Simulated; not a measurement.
## A T-TaS2 monolayer in a cell of 4 units: does it distort?

Does a charge-density wave form in a T-TaS2 monolayer in a cell of 4 units, and how would photoemission show it? Spin–orbit coupling is left out of the bands unless a step names it.

Main program and level: unnamed code; DFT, PBE, plane-wave PAW, default files, scalar-relativistic.

**1. The structure**

The cell holds 3 atoms: 2 S and 1 Ta. Cell: a = 3.320 Å, b = 3.320 Å, c = 18.048 Å, α = 90.0°, β = 90.0°, γ = 120.0°. It derives from TaS2. How the cell was made: sheets cut from a layered crystal; 1 sheet. Regions: L1, 1 atom (1 S); L2, 1 atom (1 Ta); L3, 1 atom (1 S). Vacuum lies along c.

**2. The plain sheet**

The plain sheet, as typed and not relaxed, is the reference.

File input.yaml:

```yaml
crystal:
  lattice:
    - [3.32, 0.0, 0.0]
    - [-1.66, 2.875204341, 0.0]
    - [0.0, 0.0, 18.0483333334]
  atoms:
    - { symbol: S, position: [0.333333333, 0.666666667, 0.584449164] }
    - { symbol: Ta, position: [0.666666667, 0.333333333, 0.5] }
    - { symbol: S, position: [0.0, 0.0, 0.415550836] }
kpoints:
  mp_grid: { grid: [18, 18, 1] }
  band_path:
    path:
      - [0.3333333333333, 0.3333333333333, 0.0]
      - [0.0, 0.0, 0.0]
      - [0.5, 0.0, 0.0]
      - [0.3333333333333, 0.3333333333333, 0.0]
    npoints: 20
scf:
  occupations: { method: fermi_dirac, width: 0.02 }
  n_extra_bands: 8
hamiltonian:
  xc: pbe
  pseudopotentials: { kind: paw }
output:
  forces: true
  write_potential: true
  volumetric_format: []
  dos:
    projected: true
    de: 0.05
    e_range: [-30, 12]
    method: { smearing: { sigma: 0.08, scheme: gaussian } }
  fatbands: true
```

Command:

```sh
$ dft run input.yaml --threads 4 --pin off --max-ram 12288MiB --backend cpu --events-out ev --progress --plain --runs-dir out
```

Numbers of over 12 decimals in the logs are rounded to 6 here.

The log of the run:

```text
scf.n_extra_bands = 8 over 13 filled bands (N_el = 25.0): the run solves 21 bands
Engine: dft, aarch64-unknown-linux-gnu
Pseudopotentials: kind: paw
Pseudopotential: S, paw, valence charge 6, recommended cutoff 420 eV (normal), S.paw
Pseudopotential: Ta, paw, valence charge 13, recommended cutoff 420 eV (normal), Ta.paw
Functional definition: PBE
  parameter kappa = 0.804
  parameter beta = 0.066725
  exchange = pbe_x(kappa = kappa, mu = beta*pi^2/3)
  correlation = pbe_c(beta = beta)
Crystal: 3 atoms, lattice volume = 172.284 Å³
Basis set: ecut = 420 eV, 3421 PW (Γ), exchange–correlation on 48×48×250 points (8 copies of the dense FFT grid, shifted against one another)
Bands: 21, of which v1, the nominal top of the filled ones, is band 13 counted from 1 (12 counted from 0)
Symmetry: 12 space group operations
Space group: P-3m1 (ITA 164), of the structure as read, at distance tolerance 5.6e-5 Å
k-points: 37 of 324
Non-local potential: S, projectors of the file, l = 0: 2, l = 1: 2, l = 2: 2
Non-local potential: Ta, projectors of the file, l = 0: 3, l = 1: 2, l = 2: 2, l = 3: 1
PAW form: soft (Blöchl's): semilocal exchange-correlation on the pseudo side does not see the compensation charge
PAW one-centre angular grid: S, 110 points (default); XC on 64 Gauss nodes
PAW one-centre angular grid: Ta, 590 points (default); XC on 64 Gauss nodes
Initial density: superposition of atomic densities (neutral atoms: chi_scale 0, normalization atom), corrected by the library's trained network
Initial wavefunctions: pseudopotential atomic-orbital guess
Functional: x = pbe(κ = 0.804, μ = 0.219515), c = pbe(β = 0.066725)
SCF iter   1: F=—  HF=-11739.456066 eV  |F-HF|=—  |Δ(HF+E_count)|=         —  Δρ=1.48e-3  dr2=5.32e-3  ethr=1.77e-3  ⟨swp⟩=9.2  Hψ=5477  notcnv=0  defer=2
preconditioner: auto → LDOS  [insulator: Δε(μ)=0.131 eV  Ē_g=10.682 eV  σ=0.020 eV  W_gap=0.78  n_scr=10 (ndim 8)  ℏωp=11.7 eV  f_vac=0.634  D(μ)=0.80/eV (n_scr^D=4)  ε∞_Penn≈2.2  β→1.0]
SCF iter   2: F=—  HF=-11739.455393 eV  |F-HF|=—  |Δ(HF+E_count)|=   6.73e-4  Δρ=7.73e-4  dr2=1.75e-3  ethr=2.13e-5  ⟨swp⟩=3.7  Hψ=2085  notcnv=0  defer=128
SCF iter   3: F=—  HF=-11739.454998 eV  |F-HF|=—  |Δ(HF+E_count)|=   3.95e-4  Δρ=2.57e-4  dr2=3.63e-4  ethr=7.01e-6  ⟨swp⟩=2.1  Hψ=1158  notcnv=0  defer=128
SCF iter   4: F=—  HF=-11739.454929 eV  |F-HF|=—  |Δ(HF+E_count)|=   6.97e-5  Δρ=5.92e-5  dr2=1.09e-5  ethr=1.45e-6  ⟨swp⟩=2.1  Hψ=891  notcnv=0  defer=128
SCF iter   5: F=—  HF=-11739.454858 eV  |F-HF|=—  |Δ(HF+E_count)|=   7.12e-5  Δρ=1.28e-5  dr2=9.20e-7  ethr=4.34e-8  ⟨swp⟩=2.6  Hψ=1176  notcnv=0  defer=128
SCF iter   6: F=-11739.454858 eV  HF=-11739.454858 eV  |F-HF|=6.49e-8  |Δ(HF+E_count)|=   1.12e-7  Δρ=3.27e-6  dr2=1.68e-8  ethr=4.00e-10  ⟨swp⟩=18.0  Hψ=6993  notcnv=0
SCF 1 converged in 6 iterations: F = -11739.454858 eV  dr2 = 1.68e-8
  greatest PAW one-centre occupation: 0.999 electrons in one spin orbital (limit 2), on the Ta atom at site 1 (counted from 0), in its partial waves of l = 0
NSCF: frozen V_eff on 61 k-points
WARN: The input density's exchange-correlation potential varies sharply where the density is thin. Do not read a vacuum level from v_tot or v_xc, or from such a field of the output density. On a cell that repeats whose density bears no net charge and no dipole along the vacuum's axis use v_es (v_loc + v_h of the components); under efield.dipole_correction with no amplitude use v_es + v_field, which holds any external [...]
SCF converged after 6 iterations
Free energy (F): -11739.454858 eV
Harris-Foulkes:  -11739.454858 eV  (|F-HF|=6.49e-8)
Internal energy: -11739.453730 eV  (E = F + TS)
E sigma→0 (E₀):  -11739.454294 eV
Entropy (-TS):   -0.001128 eV (-0.376 meV/atom)
Fermi energy:    0.152814 eV
--- Per-component energies (eV) ---
  E_band       = -447.206201
  E_kinetic    = 581.886054
  E_local      = -11591.041965  (includes V_loc(G=0)·N_el)
  E_nonlocal   = 71.419933
  E_hartree    = 5497.024027
  E_xc         = -413.789080
  E_vxc        = -380.343242  (∫ρ·V_xc dr)
  E_paw        = -9597.408700  (= ΣΔE_a)
  E_vpaw       = -123.184213  (= ΣTr[D̂ρ^β])
  E_aug_tail   = 0.000151  (compensation charges beyond the density's cutoff)
  E_ewald      = 3712.455850
  E_smearing   = -0.001128  (= −TS)
  E_closure    = 0.000000  (closes the sum)
  Σ components = -11739.454858   (vs F -11739.454858, Δ=0.00e0)
--- Forces (eV/Å), atoms counted from 1 ---
  atom   1  S      0.00000000    -0.00000000     0.54582248
  atom   2  Ta    -0.00000000     0.00000000     0.00000000
  atom   3  S     -0.00000000     0.00000000    -0.54582248
  max |Σ_I F_I| component: 1.11e-16 eV/Å
--- Band table (eV; the first three rows and the last of 37) ---
  k-point 0: bands = [... 9 lower, -2.5402, -0.5123, -0.5123, 0.3041, 0.3041, 0.5352, 4.3074, 4.3074, ... 4 higher]
  k-point 1: bands = [... 9 lower, -2.3817, -0.9633, -0.7545, 0.3650, 0.5595, 0.7074, 4.1156, 4.2884, ... 4 higher]
  k-point 2: bands = [... 9 lower, -2.1198, -1.7820, -1.1517, 0.2631, 0.9936, 1.0586, 3.7756, 4.2568, ... 4 higher]
  k-point 36: bands = [... 9 lower, -3.4972, -3.4972, -3.3359, 1.6650, 1.8592, 1.8592, 4.6931, 4.6931, ... 4 higher]
```

Wall time 3.7 s (4 threads of Arm Neoverse V2, shared host); peak memory 0.65 GiB.

Reading the cycles: dr2 is the Hartree energy of the density residual (eV), the measure of convergence; HF is the Harris–Foulkes estimate of the energy, which meets the free energy F at convergence.

This run has no spin polarisation although its electron count is odd.

Numbers from this step:

```yaml
free_energy: -11739.4549 eV
energy_at_zero_smearing: -11739.4543 eV
smearing_term_ts: 0.001128 eV
fermi_energy: 0.1528 eV
symmetry_operations: 12
zero_of_energy: Fermi level
share_of_occupied_states_in_no_projected_shell: 0.0115 of the occupied states in the window
dos_at_the_fermi_level: 1.086 states/eV/cell
work_function_upper_face: 5.043 eV
work_function_lower_face: 5.043 eV
```

The electronic bands at the labelled points (eV, zero at the Fermi level; # counts the bands kept):

```tsv
point	#2	#3	#4	#5	#6	#7	#8
K	-5.38	-3.65	-3.65	-3.49	1.51	1.71	1.71
halfway	-4.62	-3.38	-3.22	-2.05	0.34	0.82	2.48
Γ	-3.88	-2.69	-0.67	-0.67	0.15	0.15	0.38
halfway	-4.18	-3.65	-2.14	-1.97	-0.53	1.70	1.75
M	-4.43	-3.93	-2.84	-1.92	-1.14	2.67	3.26
halfway	-4.27	-3.92	-3.53	-2.92	0.10	2.36	2.69
K	-5.38	-3.65	-3.65	-3.49	1.51	1.71	1.71
```

The electronic bands as a text plot (rows in eV):

```
    3.1 |     ****                                ********
    2.7 |   **    **                             * *****  **
    2.4 |  *        ***                        ****     ******
    2.0 | *            *                   ****              ***
    1.6 |**             **              ***                     *
    1.3 | ******          *           ***                      **
    0.9 |    *****************      **                        *
    0.6 |        ***       ***** ***                         *
    0.2 |           ******************                     **
   -0.2 |                             ***                **
   -0.5 |                       *        ***            *
   -0.9 |                     ** ***        ******    **
   -1.2 |                    **    ***            ****
   -1.6 |                 ****      * **
   -2.0 |           ****** **        ******************
   -2.3 |         **    ******     ***    ***          *
   -2.7 |     ****     * *    *****   *      *****  ******
   -3.0 |   **       ****              *          **     *****
   -3.4 |***       ****                 *                 *   ***
   -3.8 |**********     *******************************   *******
   -4.1 |   *****      *     ***  **      *     ***    *****
   -4.5 |    *   ** ***   ***       **     *****   *******  **
   -4.8 |  **      *    **            **** **      ******     *
   -5.2 |***************                  *  ******      ********
         K                      Γ                    M          K
```

This run's widths, added to any smearing of the DOS itself: Gaussian 0.2 eV, Lorentzian 0.1 eV plus 0.08 an eV of depth. Intensity against binding energy, zero at the Fermi level; values in % of the maximum within 13 eV:

```tsv
binding energy (eV)	21.2 eV	60 eV	1486.7 eV	5950 eV
-1.0	1.29	1.35	1.43	1.50
-0.5	2.35	2.27	2.48	2.66
0.0	26.9	21.7	26.0	30.0
0.5	35.4	29.2	34.3	39.1
1.0	26.1	23.2	25.6	27.9
1.5	15.6	16.8	15.3	14.0
2.0	36.5	45.1	35.6	27.1
2.5	42.2	51.6	42.3	34.0
3.0	46.4	54.7	47.0	40.2
3.5	64.8	66.6	65.1	63.8
4.0	93.0	93.6	93.4	93.3
4.5	63.4	64.6	64.0	63.9
5.0	60.2	63.8	61.1	59.5
5.5	50.2	52.5	52.5	53.5
6.0	34.1	35.6	36.9	39.4
6.5	21.7	22.6	23.6	25.7
7.0	10.2	10.8	11.5	12.5
7.5	4.27	4.88	5.43	5.99
8.0	2.46	3.15	3.75	4.24
8.5	1.66	2.47	3.20	3.73
9.0	1.22	2.21	3.11	3.74
9.5	0.945	2.20	3.36	4.15
10.0	0.757	2.41	3.97	5.00
10.5	0.621	2.93	5.12	6.55
11.0	0.520	3.98	7.27	9.41
11.5	-	6.18	11.7	15.2
12.0	-	11.4	22.0	28.8
12.5	-	24.2	47.0	61.4
13.0	-	38.7	74.9	98.1
13.5	-	33.6	65.1	86.1
14.0	-	19.3	38.1	51.5
14.5	-	11.3	22.7	31.3
15.0	-	6.61	13.3	18.5
15.5	-	3.93	7.78	10.7
16.0	-	2.57	5.01	6.81
16.5	-	1.83	3.52	4.74
```

From the Fermi level. The planar mean, electrostatic potential by z:

```tsv
z (Å)	planar mean, electrostatic potential (eV)
0	5.04
1	5.04
2	5.04
3	5.04
4	5.04
5	5.03
6	4.64
7	-3.42
8	-7.67
9	-17.0
10	-7.58
11	-4.16
12	4.58
13	5.02
14	5.04
15	5.04
16	5.04
17	5.04
```

Recipe: projected DOS times atomic cross section and asymmetry factor (unpolarised light, 54.7° from the beam), occupied states only, Fermi edge at 300 K, a Lorentzian width of 0.1 eV growing by 0.08 eV per eV of binding energy, and a resolution of 0.2 eV. Each atom is damped by exp[−depth/(λ cos θ)], θ = 45° from the normal, λ from the universal curve. The files freeze Ta 4f, so the spectra stop above those lines. Curves are cut 10 eV under the photon energy, above any shell that the free atom's threshold puts out of reach, or at the lower edge of the window: 11.2 eV at 21.2 eV, 16.6 eV at 60 eV, 16.6 eV at 1486.7 eV and 16.6 eV at 5950 eV. Matrix elements of the solid and inelastic losses aren't modelled, nor non-dipole terms, which matter above 3 keV.

How the area divides among the shells (%):

```tsv
shell	21.2 eV	60 eV	1486.7 eV	5950 eV
S 3s	0.0	17.9	32.5	38.4
S 3p	35.1	42.4	21.3	7.2
Ta 6s	0.0	0.2	1.3	4.0
Ta 5d	64.7	39.5	44.7	49.8
```

At the Fermi level the DOS is 1.09 states/eV a cell, and on the broadened curves Ta 5d holds 68 % of the total there.

**3. Relaxation**

System of this step: TaS2. The cell holds 12 atoms: 8 S and 4 Ta. Cell: a = 6.640 Å, b = 6.640 Å, c = 18.048 Å, α = 90.0°, β = 90.0°, γ = 120.0°. It derives from TaS2. How the cell was made: rattled sheet; phase: T; cells: 4; start displacement (Å): 0.12. Regions: L1, 4 atoms (4 S); L2, 4 atoms (4 Ta); L3, 4 atoms (4 S). Vacuum lies along c.

Random displacements break the small cell's symmetry, so a distortion can grow if it lowers the energy.

File input.yaml:

```yaml
crystal:
  lattice:
    - [6.64, 0.0, 0.0]
    - [-3.32, 5.750408682, 0.0]
    - [0.0, 0.0, 18.0483333334]
  atoms:
    - { symbol: S, position: [0.17296207, 0.34606809, 0.5873254] }
    - { symbol: S, position: [0.67706222, 0.83306616, 0.58637242] }
    - { symbol: S, position: [0.65201895, 0.31725684, 0.58403125] }
    - { symbol: S, position: [0.18415146, 0.85303877, 0.57977344] }
    - { symbol: Ta, position: [0.35744762, 0.67746232, 0.50368203] }
    - { symbol: Ta, position: [0.83645362, 0.17412707, 0.50255161] }
    - { symbol: Ta, position: [0.82667532, 0.66061213, 0.49955486] }
    - { symbol: Ta, position: [0.3140848, 0.16845689, 0.49648244] }
    - { symbol: S, position: [0.48488121, 0.49824413, 0.41459029] }
    - { symbol: S, position: [-0.01000024, -0.00723492, 0.41445177] }
    - { symbol: S, position: [0.50487461, -0.00761505, 0.41343342] }
    - { symbol: S, position: [-0.00301483, 0.50932854, 0.40936046] }
kpoints:
  mp_grid: { grid: [6, 6, 1] }
scf:
  occupations: { method: fermi_dirac, width: 0.02 }
  n_extra_bands: 11
hamiltonian:
  xc: pbe
  pseudopotentials: { kind: paw }
output:
  forces: true
  write_potential: true
  volumetric_format: []
relax:
  f_tol: 0.015
  max_steps: 90
```

The log of the run:

```text
[...]
Crystal: 12 atoms, lattice volume = 689.134 Å³
Basis set: ecut = 420 eV, 13357 PW (Γ), exchange–correlation on 90×90×250 points (8 copies of the dense FFT grid, shifted against one another)
Bands: 61, of which v1, the nominal top of the filled ones, is band 50 counted from 1 (49 counted from 0)
Symmetry: 1 space group operations
[...]
k-points: 20 of 36 (time reversal used)
[...]
SCF iter   1: F=—  HF=-46957.268427 eV  |F-HF|=—  |Δ(HF+E_count)|=         —  Δρ=1.72e-3  dr2=2.65e-2  ethr=1.77e-3  ⟨swp⟩=8.3  Hψ=5514  notcnv=0  defer=4
[...]
SCF iter   6: F=-46957.263971 eV  HF=-46957.263973 eV  |F-HF|=1.72e-6  |Δ(HF+E_count)|=   2.48e-7  Δρ=1.57e-5  dr2=3.69e-6  ethr=5.62e-9  ⟨swp⟩=11.7  Hψ=11820  notcnv=0
SCF 1 converged in 6 iterations: F = -46957.263971 eV  dr2 = 3.69e-6
[...]
relax step   1: F+E_penalty+E_count = -46957.26397087 eV  Δ(F+E_penalty+E_count) = +0.000e0 eV  max|allowed force component| = 1.560e0 eV/Å  Δτ_max = 0.0000 Å  (6 SCF iters, dr2 threshold 5.63e-6 eV, accepted)
[...]
iter 1 solved again at ethr=3.45e-4 eV; its pass at ethr=3.10e-3 eV (dr2=3.45e-1 eV) is discarded
[...]
SCF iter   6: F=-46957.769400 eV  HF=-46957.769423 eV  |F-HF|=2.31e-5  |Δ(HF+E_count)|=   8.66e-6  Δρ=4.85e-5  dr2=3.80e-5  ethr=1.00e-7  ⟨swp⟩=12.7  Hψ=12766  notcnv=0
SCF 2 converged in 6 iterations: F = -46957.769400 eV  dr2 = 3.80e-5
[...]
relax step   2: F+E_penalty+E_count = -46957.76940036 eV  Δ(F+E_penalty+E_count) = -5.054e-1 eV  max|allowed force component| = 9.114e-1 eV/Å  Δτ_max = 0.1950 Å  (6 SCF iters, dr2 threshold 1.00e-4 eV, accepted)
SCF iter   1: F=—  HF=-46957.888248 eV  |F-HF|=—  |Δ(HF+E_count)|=         —  Δρ=2.23e-3  dr2=4.05e-2  ethr=3.43e-4  ⟨swp⟩=5.8  Hψ=3547  notcnv=0  defer=50
[...]
SCF iter   5: F=-46957.877869 eV  HF=-46957.877873 eV  |F-HF|=3.84e-6  |Δ(HF+E_count)|=   4.99e-6  Δρ=2.97e-5  dr2=1.20e-5  ethr=5.19e-8  ⟨swp⟩=13.1  Hψ=13159  notcnv=0
SCF 3 converged in 5 iterations: F = -46957.877869 eV  dr2 = 1.20e-5
relax step   3: F+E_penalty+E_count = -46957.87786906 eV  Δ(F+E_penalty+E_count) = -1.085e-1 eV  max|allowed force component| = 1.702e-2 eV/Å  Δτ_max = 0.0857 Å  (5 SCF iters, dr2 threshold 5.19e-5 eV, accepted)
[...]
relax step   4: F+E_penalty+E_count = -46957.87787715 eV  Δ(F+E_penalty+E_count) = -8.094e-6 eV  max|allowed force component| = 1.693e-2 eV/Å  Δτ_max = 0.0000 Å  (4 SCF iters, accepted)
SCF iter   1: F=—  HF=-46957.878476 eV  |F-HF|=—  |Δ(HF+E_count)|=         —  Δρ=7.94e-5  dr2=4.27e-5  ethr=3.84e-7  ⟨swp⟩=2.4  Hψ=2285  notcnv=0  defer=50
[...]
SCF iter   5: F=-46957.877965 eV  HF=-46957.877965 eV  |F-HF|=7.47e-9  |Δ(HF+E_count)|=   7.47e-8  Δρ=1.47e-6  dr2=3.65e-8  ethr=1.00e-10  ⟨swp⟩=10.5  Hψ=9267  notcnv=0
SCF 5 converged in 5 iterations: F = -46957.877965 eV  dr2 = 3.65e-8
relax step   5: F+E_penalty+E_count = -46957.87796452 eV  Δ(F+E_penalty+E_count) = -8.737e-5 eV  max|allowed force component| = 3.580e-4 eV/Å  Δτ_max = 0.0025 Å  (5 SCF iters, accepted)
NSCF: frozen V_eff on 20 k-points
the band table was solved once a step of the walk had ended and its energy, with any forces and stress, was formed, with the checks that follow a solve (7253 applications of the Hamiltonian). They found nothing against the state; the energy, forces and stress were not computed again (output.eigenvalues in the input reference)
[...]
SCF converged after 5 iterations
Free energy (F): -46957.877965 eV
[...]
Internal energy: -46957.866977 eV  (E = F + TS)
E sigma→0 (E₀):  -46957.872471 eV
Entropy (-TS):   -0.010987 eV (-0.916 meV/atom)
Fermi energy:    0.179276 eV
[...]
--- Forces (eV/Å), atoms counted from 1 ---
  atom   1  S     -0.00001635    -0.00010563    -0.00021922
  atom   2  S      0.00008044     0.00018891    -0.00002148
  atom   3  S     -0.00015753    -0.00001611    -0.00035768
  atom   4  S     -0.00006637     0.00002993    -0.00024827
  atom   5  Ta     0.00006132    -0.00009492    -0.00013732
  atom   6  Ta     0.00008645    -0.00007165    -0.00001331
  atom   7  Ta     0.00001550    -0.00001306     0.00020544
  atom   8  Ta    -0.00002591    -0.00008439    -0.00001463
  atom   9  S      0.00012025     0.00002269     0.00032902
  atom  10  S     -0.00012271    -0.00009835     0.00023004
  atom  11  S     -0.00001305     0.00009229     0.00010129
  atom  12  S      0.00004368     0.00013633     0.00015053
  max |Σ_I F_I| component: 1.40e-5 eV/Å
--- Band table (eV; the first three rows and the last of 20) ---
  k-point 0: bands = [... 46 lower, -1.0376, -1.0376, -1.0376, -0.4536, -0.4536, 0.3653, 0.3653, 0.4235, ... 7 higher]
  k-point 1: bands = [... 46 lower, -1.2906, -0.9644, -0.8792, -0.4618, -0.4617, 0.3153, 0.8125, 0.8320, ... 7 higher]
  k-point 2: bands = [... 46 lower, -1.7643, -1.4167, -0.7629, 0.0402, 0.2985, 0.2986, 1.3077, 1.4159, ... 7 higher]
  k-point 19: bands = [... 46 lower, -1.7204, -1.7203, -0.3987, -0.3986, 1.0342, 1.0343, 1.1835, 1.1835, ... 7 higher]
--- Relaxed structure (5 steps of the walk, 5 accepted, 0 SCFs on fresh bases) ---
  F+E_penalty+E_count = -46957.87796452 eV   max|allowed force component| = 3.580e-4 eV/Å
  atoms:
    - { symbol: S, position: [0.166467, 0.335235, 0.585560] }
    - { symbol: S, position: [0.666464, 0.835229, 0.585558] }
    - { symbol: S, position: [0.666472, 0.335238, 0.585560] }
    - { symbol: S, position: [0.166464, 0.835234, 0.585559] }
    - { symbol: Ta, position: [0.333131, 0.668568, 0.499301] }
    - { symbol: Ta, position: [0.833133, 0.168568, 0.499302] }
    - { symbol: Ta, position: [0.833133, 0.668568, 0.499298] }
    - { symbol: Ta, position: [0.333136, 0.168570, 0.499302] }
    - { symbol: S, position: [0.499796, 0.501900, 0.413041] }
    - { symbol: S, position: [-0.00019444, 0.00190531, 0.413042] }
    - { symbol: S, position: [0.499799, 0.00189966, 0.413043] }
    - { symbol: S, position: [-0.000203239, 0.501896, 0.413042] }
```

Run time: 77 s. Hardware: 4 threads; peak memory 1.7 GiB.

Relaxation path:

```tsv
step	energy less that of the first step (eV)	largest force component (eV/Å)
1	0.0000	1.5596
2	-0.5054	0.9114
3	-0.6139	0.0170
4	-0.6139	0.0169
5	-0.6140	0.0004
```

The atoms that moved most (Å):

```tsv
atom	dx	dy	dz	length
Ta5	-0.132	-0.051	-0.079	0.162
S4	-0.058	-0.102	0.104	0.157
Ta8	0.126	0.001	0.051	0.136
S3	0.036	0.103	0.028	0.113
S9	0.087	0.021	-0.028	0.094
S12	0.043	-0.043	0.066	0.090
S11	-0.065	0.055	-0.007	0.085
S2	-0.078	0.012	-0.015	0.080
```

This step gave:

| Property | Result |
| --- | --- |
| free energy | -46957.8780 eV |
| energy at zero smearing | -46957.8725 eV |
| smearing term TS | 0.01099 eV |
| Fermi energy | 0.1793 eV |
| symmetry operations | 1 |
| work function, upper face | 5.020 eV |
| work function, lower face | 5.020 eV |

The relaxation ends 51 meV an atom lower, with a largest force component of 3.6e-4 eV/Å.

[end of part 1 of 3]

[Logs are printed without paths, hosts, clocks, repeated set-up lines and the standing remarks that a program may print on its own settings, such as how far it seeks lower states.]

[Hosts, paths, dates, database ids (printed as entryN), source tags and the programs' standing remarks are cut or masked in the printed files.]

[Maps of the electrostatic potential energy from the program leave out the sawtooth potential of an applied field or a dipole correction, so their vacuum need not be flat; work functions include it.]
